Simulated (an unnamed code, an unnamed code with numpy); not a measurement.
# AlAs: photoexcited carriers and the lattice, part 2 of 2

Wanted: the softening of AlAs under strong photoexcitation. The cell was relaxed beforehand at this level; its volume lies 2.3 % under that of the starting entry.

unnamed code; DFT LDA, scalar-relativistic, plane waves, PAW.

So far. Step 3 (Ground state, excited electrons 0 e/cell): At this level the gap is 1.64 eV on the k-mesh of the self-consistent run, which can miss the band edges. The relaxed cell has a = 3.971, c = 6.529 Å (conventional setting).

## 7. Self-consistent run, excited carriers

File input.yaml:

```yaml
crystal:
  lattice:
    - [3.9710127188, 0.0, 0.0]
    - [-1.9855063594, 3.4389978932, 0.0]
    - [0.0, 0.0, 6.5285797469]
  atoms:
    - { symbol: Al, position: [0.3333333333, 0.6666666667, 0.0007861115] }
    - { symbol: Al, position: [0.6666666667, 0.3333333333, 0.5007861115] }
    - { symbol: As, position: [0.3333333333, 0.6666666667, 0.3752138885] }
    - { symbol: As, position: [0.6666666667, 0.3333333333, 0.8752138885] }
kpoints:
  mp_grid: { grid: [12, 12, 6] }
hamiltonian:
  xc: lda
scf:
  occupations: { method: fermi_dirac, width: 0.1, conduction_electrons: 0.16 }
  n_extra_bands: 10
output:
  forces: true
  stress: true
  eigenvalues: true
  populations: true
```

Command:

```sh
$ dft run input.yaml --threads 4 --pin off --max-ram 8192MiB --backend cpu --events-out ev --progress --plain --runs-dir out
```

Numbers of over 12 decimals in the logs are rounded to 6 here.

Log:

```text
[...]
Crystal: 4 atoms, lattice volume = 89.156 Å³
Basis set: ecut = 420 eV, 1761 PW (Γ)
Bands: 29, of which v1, the nominal top of the filled ones, is band 18 counted from 1 (17 counted from 0)
Symmetry: 12 space group operations
[...]
k-points: 76 of 864 (time reversal used)
[...]
k-point 2: bands = [... 14 lower, 5.5878, 5.5878, 6.0693, 6.0693, 8.5019, 9.3246, 10.6332, 10.6332, ... 7 higher]
  k-point 75: bands = [... 14 lower, 2.8405, 2.8405, 5.0315, 5.0315, 9.0593, 9.0593, 10.9067, 10.9067, ... 7 higher]
--- Löwdin populations: 4 sites ---
  site symbol       q [e]
     0     Al      2.6145
     1     Al      2.6145
     2     As     15.3266
     3     As     15.3266
  spilling = 0.003275 (of n_electrons = 36.000000)
[key lines of the parts left out:]
SCF converged after 9 iterations
Free energy (F): -10574.670691 eV
Fermi energy:    7.140065 (holes 6.049238, electrons 8.230893) eV
P = ⅓ Tr σ = 0.2226 GPa (2.226 kbar)
```

It took 6 s on 4 threads of Arm Neoverse V1, shared host; peak memory 0.43 GiB.

## 8. Phonons, excited electrons 0.16 e/cell

Changes to input.yaml since step 7:

```diff
@@ -18,5 +18,5 @@
 output:
-  forces: true
-  stress: true
   eigenvalues: true
-  populations: true
+phonons:
+  method: fd
+  supercell: [1, 1, 1]
```

Log:

```text
[...]
Crystal: 4 atoms, lattice volume = 89.156 Å³
Basis set: ecut = 420 eV, 1761 PW (Γ)
Bands: 29, of which v1, the nominal top of the filled ones, is band 18 counted from 1 (17 counted from 0)
Symmetry: 12 space group operations
k-points: 76 of 864 (time reversal used)
[...]
k-point 2: bands = [... 14 lower, 5.5878, 5.5878, 6.0693, 6.0693, 8.5019, 9.3246, 10.6332, 10.6332, ... 7 higher]
  k-point 75: bands = [... 14 lower, 2.8405, 2.8405, 5.0315, 5.0315, 9.0593, 9.0593, 10.9067, 10.9067, ... 7 higher]
[...]
ASR residual: 6.820e-4 → 0.000e0 eV/Å²; symmetrization residual: 1.003e-4 eV/Å²
  largest component of a force at the reference: 4.5e-2 eV/Å
  ASR residual per site (eV/Å²): 6.82e-4 6.82e-4 1.59e-4 1.59e-4
[...]
[key lines of the parts left out:]
SCF converged after 11 iterations
Free energy (F): -10574.670691 eV
Fermi energy:    7.140062 (holes 6.049235, electrons 8.230889) eV
```

Elapsed: 47 s, on 4 threads; peak memory 0.76 GiB; 3.1 min of CPU time.

## 9. Self-consistent run, excited carriers

Changes to input.yaml since step 8:

```diff
@@ -15,8 +15,8 @@
 scf:
-  occupations: { method: fermi_dirac, width: 0.1, conduction_electrons: 0.16 }
+  occupations: { method: fermi_dirac, width: 0.1, conduction_electrons: 0.4 }
   n_extra_bands: 10
 output:
+  forces: true
+  stress: true
   eigenvalues: true
-phonons:
-  method: fd
-  supercell: [1, 1, 1]
+  populations: true
```

Log:

```text
[...]
Crystal: 4 atoms, lattice volume = 89.156 Å³
Basis set: ecut = 420 eV, 1761 PW (Γ)
Bands: 29, of which v1, the nominal top of the filled ones, is band 18 counted from 1 (17 counted from 0)
Symmetry: 12 space group operations
[...]
k-points: 76 of 864 (time reversal used)
[...]
k-point 2: bands = [... 14 lower, 5.5225, 5.5225, 5.9989, 5.9989, 8.4738, 9.2880, 10.6193, 10.6193, ... 7 higher]
  k-point 75: bands = [... 14 lower, 2.8008, 2.8008, 4.9726, 4.9726, 9.0396, 9.0396, 10.8865, 10.8865, ... 7 higher]
--- Löwdin populations: 4 sites ---
  site symbol       q [e]
     0     Al      2.6525
     1     Al      2.6525
     2     As     15.2773
     3     As     15.2773
  spilling = 0.003905 (of n_electrons = 36.000000)
[key lines of the parts left out:]
SCF converged after 8 iterations
Free energy (F): -10574.077292 eV
Fermi energy:    7.094215 (holes 5.734689, electrons 8.453741) eV
P = ⅓ Tr σ = 0.7579 GPa (7.579 kbar)
```

It took 5.8 s on 4 threads; peak memory 0.42 GiB.

## 10. Phonons, excited electrons 0.4 e/cell

Changes to input.yaml since step 9:

```diff
@@ -18,5 +18,5 @@
 output:
-  forces: true
-  stress: true
   eigenvalues: true
-  populations: true
+phonons:
+  method: fd
+  supercell: [1, 1, 1]
```

Log:

```text
[...]
Crystal: 4 atoms, lattice volume = 89.156 Å³
Basis set: ecut = 420 eV, 1761 PW (Γ)
Bands: 29, of which v1, the nominal top of the filled ones, is band 18 counted from 1 (17 counted from 0)
Symmetry: 12 space group operations
k-points: 76 of 864 (time reversal used)
[...]
k-point 2: bands = [... 14 lower, 5.5225, 5.5225, 5.9989, 5.9989, 8.4738, 9.2880, 10.6193, 10.6193, ... 7 higher]
  k-point 75: bands = [... 14 lower, 2.8007, 2.8007, 4.9726, 4.9726, 9.0396, 9.0396, 10.8865, 10.8865, ... 7 higher]
[...]
ASR residual: 5.859e-4 → 0.000e0 eV/Å²; symmetrization residual: 2.056e-4 eV/Å²
  largest component of a force at the reference: 9.3e-2 eV/Å
  ASR residual per site (eV/Å²): 5.86e-4 5.86e-4 1.06e-4 1.06e-4
[...]
[key lines of the parts left out:]
SCF converged after 10 iterations
Free energy (F): -10574.077292 eV
Fermi energy:    7.094198 (holes 5.734663, electrons 8.453732) eV
```

It took 49 s on 4 threads; peak memory 0.77 GiB; 3.2 min of CPU time.

## 11. The series

This step: DFT LDA, scalar-relativistic, plane waves, PAW (unnamed code with numpy post-processing).

At the cell of the ground state; adiabatic phonons, no LO-TO term. Series, by row:

| x electrons a cell held in the conduction bands (e/cell) | carriers (cm^-3) | pressure change (GPa) | gap between the band sets (eV) | Fermi level - valence top (eV) | largest force component (eV/Å) | highest Γ mode (cm⁻¹) | lowest optical Γ mode (cm⁻¹) | lowest mode off Γ (cm⁻¹) |
| --- | --- | --- | --- | --- | --- | --- | --- | --- |
| 0 | 0 | 0.004 | 1.644 | - | 4.00e-4 | 363.6 | 68.2 | - |
| 0.04 | 4.49e20 | 0.045 | 1.655 | - | 0.0159 | 350.6 | 67.5 | - |
| 0.16 | 1.79e21 | 0.223 | 1.685 | - | 0.0449 | 334.4 | 65.3 | - |
| 0.4 | 4.49e21 | 0.758 | 1.742 | - | 0.0929 | 309.9 | 58.8 | - |

Table of frequency by x electrons a cell held in the conduction bands:

| x electrons a cell held in the conduction bands (e/cell) | highest Γ mode (cm⁻¹) | lowest optical Γ mode (cm⁻¹) |
| --- | --- | --- |
| 0.000 | 364 | 68.2 |
| 0.040 | 351 | 67.5 |
| 0.160 | 334 | 65.3 |
| 0.400 | 310 | 58.8 |

## 12. What came out

| Item | Value |
| --- | --- |
| x electrons a cell held in the conduction bands (e/cell), first and last | 0 and 0.4 |
| carriers (cm^-3), first and last | 0 and 4.49e21 |
| pressure change (GPa), first and last | 0.004 and 0.758 |
| gap between the band sets (eV), first and last | 1.644 and 1.742 |
| largest force component (eV/Å), first and last | 4.00e-4 and 0.0929 |
| highest Γ mode (cm⁻¹), first and last | 363.6 and 309.9 |
| lowest optical Γ mode (cm⁻¹), first and last | 68.2 and 58.8 |

**Reading.** With 0.4 excited electrons a cell the highest zone-centre frequency falls by 14.8 %. The highest zone-centre frequency goes from 364 to 310 cm⁻¹ at the last point. At the last point the carriers raise the mean pressure on the clamped cell by 0.8 GPa. Frequencies are ranked by size, not followed by pattern, so where modes cross a single mode can soften far more than these figures show. In the members of the series only the zone centre was solved for the phonons. The ions stay at their ground-state places. The gap column is the Kohn–Sham value and leaves out the change in screened exchange among the carriers. Electrons and holes keep separate Fermi levels, as after a light pulse and before recombination. Spin–orbit coupling is left out, which can shift and split bands of the heavier elements.

[Launcher and loader lines and one remark on files are left out of these logs.]

[Logs are printed without paths, hosts, clocks, repeated set-up lines and the standing remarks that a program may print on its own settings, such as how far it seeks lower states.]

[Hosts, paths, dates, database ids (printed as entryN), source tags and the programs' standing remarks are cut or masked in the printed files.]
